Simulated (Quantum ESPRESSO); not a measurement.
Consider AgCl (Pm-3m).

```cif
data_structure
_symmetry_space_group_name_H-M 'P 1'
_symmetry_Int_Tables_number 1
_cell_length_a 3.4340
_cell_length_b 3.4340
_cell_length_c 3.4340
_cell_angle_alpha 90.000
_cell_angle_beta 90.000
_cell_angle_gamma 90.000
_cell_volume 40.49
loop_
_atom_site_label
_atom_site_type_symbol
_atom_site_fract_x
_atom_site_fract_y
_atom_site_fract_z
_atom_site_occupancy
Ag1 Ag 0.00000 0.00000 0.00000 1
Cl2 Cl 0.50000 0.50000 0.50000 1
```

Absorber: atom 2, with 8 Ag at 2.97 Å (cubic, site symmetry m-3m). Method: Quantum ESPRESSO XSpectra, PBEsol, excited-electron core hole (neutral cell), 8-atom cell with 5.9 Å between holes, 6×6×6 k points, dipole transitions, Lorentzian half width 0.32 eV up to 4 eV, rising linearly to 2.5 eV at 25 eV.

**Question.** What does the Cl K edge look like?

Main maxima up to 24 eV above the zero (height): 0.8 eV (1.48), 4.0 eV (1.65), 6.0 eV (0.99), 8.0 eV (1.01), 10.8 eV (0.88) and 18.4 eV (1.37). A K edge sees empty p states on the absorber. The total-energy difference is 2830.91 eV. One term is added: -17.92 eV, since the hole is spin-paired here and a spin-polarised one costs that much less in the free atom (computed apart). The photon energy is then 2812.99 eV. The functional leaves an error in such absolute values: in the free atom PBEsol prices this hole 4.7 eV below PBE (computed apart), and PBE is itself good to a few eV.

The Cl K spectrum (energy from the energy zero of the input (xe0, at the border of filled and empty states); intensity scaled to a mean of 1 over the first 20 eV; the points at xe0, where the cut of filled states can leave a spike, are interpolated):

```
E (eV)  intensity
  -2.0       0.06
  -1.5       0.08
  -1.0       0.12
  -0.5       0.24
   0.0       0.71
   0.5       1.29
   1.0       1.34
   1.5       0.68
   2.0       0.51
   2.5       0.55
   3.0       0.96
   3.5       1.43
   4.0       1.65
   4.5       1.36
   5.0       1.01
   5.5       0.92
   6.0       0.99
   6.5       0.84
   7.0       0.77
   7.5       0.91
   8.0       1.01
   8.5       0.95
   9.0       0.88
   9.5       0.83
  10.0       0.83
  10.5       0.86
  11.0       0.87
  11.5       0.87
  12.0       0.87
  12.5       0.85
  13.0       0.80
  13.5       0.77
  14.0       0.76
  14.5       0.79
  15.0       0.85
  15.5       0.93
  16.0       1.02
  16.5       1.12
  17.0       1.21
  17.5       1.30
  18.0       1.35
  18.5       1.37
  19.0       1.36
  19.5       1.34
  20.0       1.32
  20.5       1.31
  21.0       1.30
  21.5       1.30
  22.0       1.29
  22.5       1.28
  23.0       1.25
  23.5       1.22
  24.0       1.19
  24.5       1.15
  25.0       1.11
  25.5       1.08
  26.0       1.06
  26.5       1.04
  27.0       1.04
  27.5       1.04
  28.0       1.04
  28.5       1.04
  29.0       1.05
  29.5       1.06
  30.0       1.06
  30.5       1.07
  31.0       1.07
  31.5       1.07
  32.0       1.06
```

The holes are only 5.9 Å apart, so the shape is probably not converged with cell size; no larger cell was run here. Lifetime broadening is put in by hand, and intensities beyond about 20 eV depend on it and on the partial waves. The structure is a computed Materials Project entry and may be a hypothetical form.

Run times and hardware (PBEsol, AgCl, cutoff 51 Ry), on shared hosts:

| program | run | atoms | k-mesh | core hole | hardware | wall time |
| --- | --- | --- | --- | --- | --- | --- |
| Quantum ESPRESSO's pw.x | SCF | 2 | 8×8×8 | – | 4 MPI ranks of Intel Xeon 6975P-C (Granite Rapids) | 3.4 s |
| Quantum ESPRESSO's pw.x | SCF | 8 | 5×5×5 | XCH | 4 MPI ranks of Intel Xeon 6975P-C (Granite Rapids) | 16 s |
| Quantum ESPRESSO's xspectra.x | a stored spectrum broadened anew | 8 | 6×6×6 | XCH | 1 thread of Intel Xeon 6975P-C (Granite Rapids) | 2.5 s |

Each time is that of one step. Some steps read the files of earlier runs, which need not all be listed here.

[Banner, clock and machine lines of the logs are left out without a mark of their own.]

[Logs are printed without paths, hosts, clocks, repeated set-up lines and the standing remarks that a program may print on its own settings, such as how far it seeks lower states.]

[Hosts, paths, dates, database ids (printed as entryN), source tags and the programs' standing remarks are cut or masked in the printed files.]

[Lists of maxima count a maximum above −3 eV only where it reaches 4 % of the highest in the window and stands out from its surroundings by 2 % of it (1.5 % where it reaches 55 %); shoulders and weaker maxima are passed over, and of the rest the first, up to two pre-edge ones and the few strongest are named.]

[This study's Quantum ESPRESSO runs used version 7.5.]
